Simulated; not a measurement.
# V_Cl (−1) in a 54-atom cell of AgCl (Fm-3m), part 2 of 2

One charge state (−1) of a vacancy in AgCl (Fm-3m), run in a cell of 54 host atoms with 1 Cl taken out.

Plane-wave PAW DFT, r2SCAN; relaxation and single points of a defect supercell at fixed charge in a uniform background.

So far: The structure; Relaxation, r2SCAN.

## Step 3: Levels and charges at this geometry

Level of this step: plane-wave PAW DFT, r2SCAN; single point of a charged defect supercell on the structure relaxed with r2SCAN; PAW set soft_1.

Defect states can disperse in a cell of this size, so the energy is taken again at a 2×2×2 shifted mesh, on the relaxed structure. This run also reports how far each state near the gap is spread.

The sampling is now a 2×2×2 shifted mesh.

Contents of qm1.point/input.yaml:

```yaml
crystal:
  checkpoint: "../qm1.relax.run"
  host: checkpoint
total_charge: -1
basis:
  ecutwfc: 500
  xc_grid: 2
hamiltonian:
  xc: r2scan
  pseudopotentials: { kind: paw, paw: { folder: soft_1 } }
kpoints:
  mp_grid: { grid: [2, 2, 2], shift: [0.5, 0.5, 0.5] }
scf:
  occupations: { method: fermi_dirac, width: 0.01 }
  max_iter: 60
output:
  forces: true
  eigenvalues: true
  charged_corrections:
    epsilon: 5.33
    static_epsilon: 16.41
    defect_position: [0.5, 0.5, 0.5]
  eigenstates: { localisation: true }
  populations: true
  band_densities: [{ bands: [v1, v1] }, { bands: [c1, c1] }]
  write_density: true
  write_potential: true
  volumetric_format: npy
  elf: true
checkpoint:
  read: "../qm1.relax.run"
  write: "../qm1.point.run"
  compress: false
  write_wavefunctions: false
  write_every: 100000
```

Run with:

```bash
$ dft run input.yaml --threads 4 --pin off --max-ram 15073MiB --backend cpu --events-out ev --progress --plain --runs-dir out
```

Numbers of over 12 decimals in the logs are rounded to 6 here.

Output:

```text
[...]
crystal.checkpoint: the structure is that of <dir>, a `relax` run, at its step 8: its result, under r2scan at a charge of -1 e; 53 atoms read, 0 with a starting moment; crystal.structure_sha256 for this input is
[...]
Crystal: 53 atoms, lattice volume = 1151.026 Å³
Basis set: ecut = 500 eV, 29123 PW (Γ), exchange–correlation on 180×180×180 points (8 copies of the dense FFT grid, shifted against one another)
Bands: 418, of which v1, the nominal top of the filled ones, is band 348 counted from 1 (347 counted from 0)
Symmetry: 1 space group operations
[...]
k-points: 4 of 8 (time reversal used)
[...]
SCF iter   7: F=-233504.216918 eV  HF=-233504.216918 eV  |F-HF|=2.27e-9  |Δ(HF+E_count)|=   2.67e-8  Δρ=9.23e-7  dr2=1.28e-8  dr2_τ=5.38e-10  ethr=1.44e-11  ⟨swp⟩=11.0  Hψ=11296  notcnv=0
SCF 1 converged in 7 iterations: F = -233504.216918 eV  dr2 = 1.28e-8
[...]
SCF converged after 7 iterations
Free energy (F): -233504.216918 eV
[...]
Internal energy: -233504.216918 eV  (E = F + TS)
E sigma→0 (E₀):  -233504.216918 eV
Fermi energy:    8.658795 eV
[...]
--- Forces (eV/Å), atoms counted from 1 ---
  atom   1  Ag    -0.00120433    -0.00070981     0.00172655
  atom   2  Cl    -0.00023904     0.00068814     0.00076268
  [... 25 atoms left out ...]
  atom  28  Ag    -0.01120922    -0.01975266     0.05954961
  atom  29  Cl     0.01589770     0.01374028     0.00440434
  [... 2 atoms left out ...]
  atom  32  Ag    -0.01196564     0.05747841    -0.01841269
  atom  33  Cl     0.01191170     0.00605837     0.01285250
  atom  34  Ag    -0.05499606     0.01241572     0.01412035
  [... 4 atoms left out ...]
  atom  39  Cl    -0.00869797     0.01143520     0.00202380
  [... 4 atoms left out ...]
  atom  44  Ag     0.05391544    -0.01453214    -0.01348637
  atom  45  Cl     0.00557308     0.01317697     0.01584355
  atom  46  Ag     0.01342440    -0.05672950     0.01723960
  [... 3 atoms left out ...]
  atom  50  Ag     0.01069854     0.01883952    -0.06038737
  [... 3 atoms left out ...]
  max |Σ_I F_I| component: 5.50e-3 eV/Å
--- Charged-cell corrections in eV (Makov–Payne, q = -1.000 e, ε = 5.330 of the electrons, 16.410 with the ions) ---
[...]
E_corr1          = +0.372282  (monopole, q²α_M/2εL)
  F Makov-Payne    = n/a  (the rows are of the electrons' constant alone; dft place-levels tells what screens the charge)
[...]
--- Band table (eV) ---
[...]
[... further k-points left out ...]
--- Löwdin populations: 53 sites ---
  site symbol       q [e]
     0     Ag     18.4112
     1     Cl      7.5357
  [... 25 atoms left out ...]
    27     Ag     18.5265
    28     Cl      7.5504
  [... 2 atoms left out ...]
    31     Ag     18.5262
    32     Cl      7.5506
    33     Ag     18.5268
  [... 4 atoms left out ...]
    38     Cl      7.5496
  [... 4 atoms left out ...]
    43     Ag     18.5265
    44     Cl      7.5507
    45     Ag     18.5264
  [... 3 atoms left out ...]
    49     Ag     18.5261
  [... 3 atoms left out ...]
  spilling = 0.003144 (of n_electrons = 696.000000)
--- Band densities, each state counted as filled ---
  window                                       electrons  max residual (eV)  cut levels
  bands: [v1, v1]                               2.000000             3.3e-9           1
  bands: [c1, c1]                               2.000000             1.0e-4           0
```

The job ended after 3.4 min (4 threads of Arm Neoverse V2, shared host; peak memory 9.6 GiB; 14 min of CPU time).

In the SCF lines HF is the Harris–Foulkes energy and dr2 the Hartree energy of the density residual, in eV; the loop may stop once dr2 is under the threshold and the program's other checks hold. Hψ counts applications of the Hamiltonian.

Under r2SCAN at a 2×2×2 shifted mesh the largest force component on this structure is 0.06 eV/Å.

From eigenstates.tsv, first k-point; energies on the run's zero. The participation number counts the atoms that a state is spread over, of 53; bands count from 0.

```tsv
spin	band	energy (eV)	occupation	participation	largest share on	share
both	342	7.320	2.00	24.8	Ag32	0.07
both	343	7.350	2.00	35.5	Ag21	0.05
both	344	7.351	2.00	35.4	Ag52	0.05
both	345	7.386	2.00	39.9	Ag15	0.04
both	346	7.411	2.00	37.0	Ag52	0.04
both	347	7.412	2.00	36.7	Ag27	0.04
both	348	9.736	0.00	49.9	Ag52	0.03
both	349	10.596	0.00	24.3	Ag34	0.07
both	350	10.801	0.00	13.3	Ag32	0.14
both	351	10.803	0.00	13.3	Ag44	0.14
both	352	11.283	0.00	34.3	Ag30	0.06
```

Under r2SCAN at the first k-point of a 2×2×2 shifted mesh, the highest filled state is spread over 37 of 53 atoms, and the lowest empty one, 2.32 eV above it, is spread over 50 of 53 atoms.

Valence electrons by atom (Löwdin), nearest atoms first, with the excess over far atoms of the same element, which can also hold differences between inequivalent host sites (the log counts sites from 0):

```tsv
atom	distance from the centre (Å)	electrons	excess
Ag50	1.99	18.526	0.126
Ag46	1.99	18.526	0.126
Ag34	1.99	18.527	0.127
Ag44	2.00	18.526	0.126
Ag28	2.00	18.527	0.126
Ag32	2.00	18.526	0.126
Cl29	3.90	7.550	0.006
Cl45	3.90	7.551	0.007
```

Smooth density of the highest filled band in the ac plane at fractional y = 0.500, through the centre, with atoms of Cl within 0.45 Å of it.

Values in units of 1e-2 Å⁻³, 13 rows by 16 columns, each cell a mean:
```
0.1 0.5 0.3 0.0 0.0 0.0 0.2 0.5 0.2 0.0 0.0 0.0 0.1 0.0 0.0 0.0
0.1 1.4 1.5 0.2 0.0 0.0 0.2 1.2 1.4 0.2 0.0 0.1 0.4 0.2 0.1 0.0
0.0 0.1 0.5 2.0 0.4 0.0 0.1 1.1 1.4 0.3 0.0 0.0 0.1 0.3 0.4 0.0
0.0 0.0 0.1 0.5 0.2 0.3 0.6 0.3 0.5 0.2 0.0 0.0 0.0 0.1 0.1 0.0
0.0 0.0 0.0 0.0 0.4 1.0 1.3 1.2 1.0 0.4 0.1 0.0 0.0 0.0 0.0 0.0
0.2 0.7 0.6 0.4 0.4 1.2 1.3 1.5 1.4 1.2 0.5 0.2 0.8 0.4 0.3 0.1
0.1 1.1 1.3 1.8 0.4 0.8 1.4 1.6 1.7 1.4 1.2 0.3 1.5 1.1 1.7 0.3
0.0 0.1 0.3 0.4 0.3 0.2 1.0 1.3 1.4 1.4 1.3 0.7 0.1 0.4 0.4 0.2
0.0 0.0 0.0 0.0 0.0 0.0 0.2 0.6 1.1 1.2 1.0 0.4 0.1 0.0 0.0 0.0
0.0 0.2 0.2 0.0 0.0 0.0 0.2 0.8 0.4 0.3 0.3 0.1 0.8 0.4 0.0 0.0
0.0 0.2 0.4 0.2 0.0 0.0 0.1 1.0 1.3 0.3 0.0 0.1 1.5 0.9 0.4 0.0
0.0 0.0 0.1 0.4 0.1 0.0 0.1 0.9 1.7 0.4 0.0 0.0 0.1 0.9 1.9 0.3
0.0 0.0 0.0 0.0 0.0 0.0 0.0 0.1 0.3 0.2 0.0 0.0 0.0 0.1 0.3 0.2
```
Columns run along a (11.8 Å), rows up along c (11.8 Å). Atoms in or near the plane, at fractional coordinates: Cl at (0.17, 0.17), Cl at (0.17, 0.50), Cl at (0.17, 0.83), Cl at (0.50, 0.17), Cl at (0.50, 0.83), Cl at (0.83, 0.17), Cl at (0.83, 0.50), Cl at (0.83, 0.83).

Smooth density of the lowest empty band in the ac plane at fractional y = 0.500, through the centre, with atoms of Cl within 0.45 Å of it.

Ten steps, logarithmic in the rise over the least value, from '0' (0.20 × 1e-3 Å⁻³) to '9' (8.82 × 1e-3 Å⁻³), each cell a mean:
```
777655555554333445555544333456777
766654345554224555555542034325677
655788853454358998645542278873466
644799995355358999854453278898335
553599996256546888863455347888624
555347874367775466642355543577513
555543324688988642112345554321024
555555567899998876543444555544444
432334578999999887765443333455555
422565457899999887776542135544555
435899845788998877777652268886555
545899973578887776777775268899645
554699875157777777888887448999744
555457764035777778899998754798623
555544432234567788899999875344213
555555444444456778899999876544444
443334555554333467889998765445555
421343345554212334678886424434555
423787644554336787446764279985355
533798873354448989954554389998435
653489885145546999974454369998645
776436774035555688863345434677656
777653221245555544321345554345667
777765544445555554444455555556777
```
Columns run along a (11.8 Å), rows up along c (11.8 Å). Atoms in or near the plane, at fractional coordinates: Cl at (0.17, 0.17), Cl at (0.17, 0.50), Cl at (0.17, 0.83), Cl at (0.50, 0.17), Cl at (0.50, 0.83), Cl at (0.83, 0.17), Cl at (0.83, 0.50), Cl at (0.83, 0.83).

ELF in the ac plane at fractional y = 0.500, through the centre, with atoms of Cl within 0.45 Å of it. It is the smooth field of the valence electrons, not physical close to the nuclei.

Values, 13 rows by 16 columns, each cell a mean:
```
0.17 0.50 0.45 0.15 0.05 0.08 0.42 0.50 0.25 0.05 0.05 0.30 0.52 0.35 0.08 0.05
0.26 0.81 0.69 0.73 0.24 0.10 0.71 0.75 0.73 0.42 0.06 0.50 0.82 0.70 0.61 0.10
0.07 0.55 0.69 0.74 0.64 0.08 0.35 0.73 0.65 0.80 0.19 0.17 0.71 0.62 0.82 0.40
0.05 0.08 0.37 0.60 0.38 0.10 0.13 0.23 0.51 0.57 0.17 0.05 0.14 0.49 0.62 0.31
0.10 0.28 0.22 0.07 0.10 0.15 0.18 0.17 0.13 0.11 0.05 0.16 0.28 0.15 0.06 0.05
0.28 0.80 0.79 0.57 0.14 0.18 0.17 0.18 0.18 0.19 0.11 0.47 0.82 0.76 0.40 0.06
0.12 0.69 0.58 0.72 0.49 0.13 0.17 0.20 0.21 0.17 0.15 0.26 0.76 0.51 0.79 0.31
0.05 0.17 0.60 0.78 0.60 0.11 0.17 0.18 0.18 0.17 0.19 0.14 0.30 0.71 0.79 0.42
0.05 0.11 0.09 0.14 0.12 0.05 0.11 0.13 0.14 0.19 0.15 0.11 0.10 0.10 0.16 0.09
0.23 0.71 0.70 0.36 0.07 0.11 0.61 0.70 0.45 0.14 0.09 0.35 0.72 0.62 0.21 0.05
0.19 0.78 0.58 0.74 0.41 0.08 0.64 0.70 0.63 0.62 0.09 0.41 0.80 0.54 0.75 0.21
0.05 0.33 0.74 0.80 0.67 0.10 0.18 0.67 0.77 0.81 0.24 0.09 0.53 0.76 0.82 0.45
0.05 0.05 0.15 0.35 0.27 0.06 0.05 0.09 0.30 0.34 0.10 0.05 0.06 0.23 0.36 0.18
```
Columns run along a (11.8 Å), rows up along c (11.8 Å). Atoms in or near the plane, at fractional coordinates: Cl at (0.17, 0.17), Cl at (0.17, 0.50), Cl at (0.17, 0.83), Cl at (0.50, 0.17), Cl at (0.50, 0.83), Cl at (0.83, 0.17), Cl at (0.83, 0.50), Cl at (0.83, 0.83).

From the caveats of place-levels on the r2SCAN run of this state at a 2×2×2 shifted mesh, each cut to its opening words:

- charge −1: it parts from the run at its places by a charge that spreads by about 2.3 Å along one vector (1.7 Å or more is wide), by its potential at epsilon 5.33, taken [...]
- charge −1: its alignment with the host at atomic sites is doubtful: the cell is too small to show whether the defect's potential has decayed: take a larger one

## Step 4: What came out

| Item | Value |
| --- | --- |
| charge | −1 |
| total moment | none, the run has no spin polarisation |
| energy gained in the first finished relaxation of this state as set up | 2.71 eV, from the randomly displaced start |
| largest displacement from the ideal sites | 0.78 Å |
| atoms nearest to the centre | Ag 1.99, Ag 1.99, Ag 1.99, Ag 2.00, Ag 2.00, Ag 2.00 Å |
| highest filled state at the first k-point | spread over 37 of 53 atoms |
| lowest empty state at the first k-point | 2.32 eV above it, spread over 50 of 53 atoms |

What this shows: At charge −1 the cell relaxes by 2.71 eV from its start (a figure that depends in part on that start) in its first finished relaxation; after the last one (r2SCAN) atoms stand up to 0.78 Å from the ideal sites; at the first k-point the highest filled state is spread over 37 of 53 atoms and the lowest empty one lies 2.32 eV above it. place-levels (r2SCAN) holds charge −1 at 0 μB, and puts (0/−1) at 0.13 eV (no change of the lowest state) above the valence top, with a gap of 1.47 eV. The energy fell by 2.715 eV from the randomly displaced start; against the sites as typed, Ag50 ends farthest off, by 0.78 Å, once the mean shift is taken out. Against a neutral run at the same places, place-levels reads the difference in charge as wide (2.28 Å where it is widest against the cell, wide from 1.66 Å); the carrier so read can be that of either run. Keep in mind: r2SCAN makes the gap too small and tends to spread out bound carriers; spin–orbit coupling, which can matter with heavy atoms, is left out.

[Logs are printed without paths, hosts, clocks, repeated set-up lines and the standing remarks that a program may print on its own settings, such as how far it seeks lower states.]

[Hosts, paths, dates, database ids (printed as entryN), source tags and the programs' standing remarks are cut or masked in the printed files.]

[A defect's name tells the site on which it was built; relaxed atoms can leave that site.]

[For some hosts the program warned that the k-mesh of the response run may be too coarse for force constants and the static dielectric constant; such warnings are not shown here.]
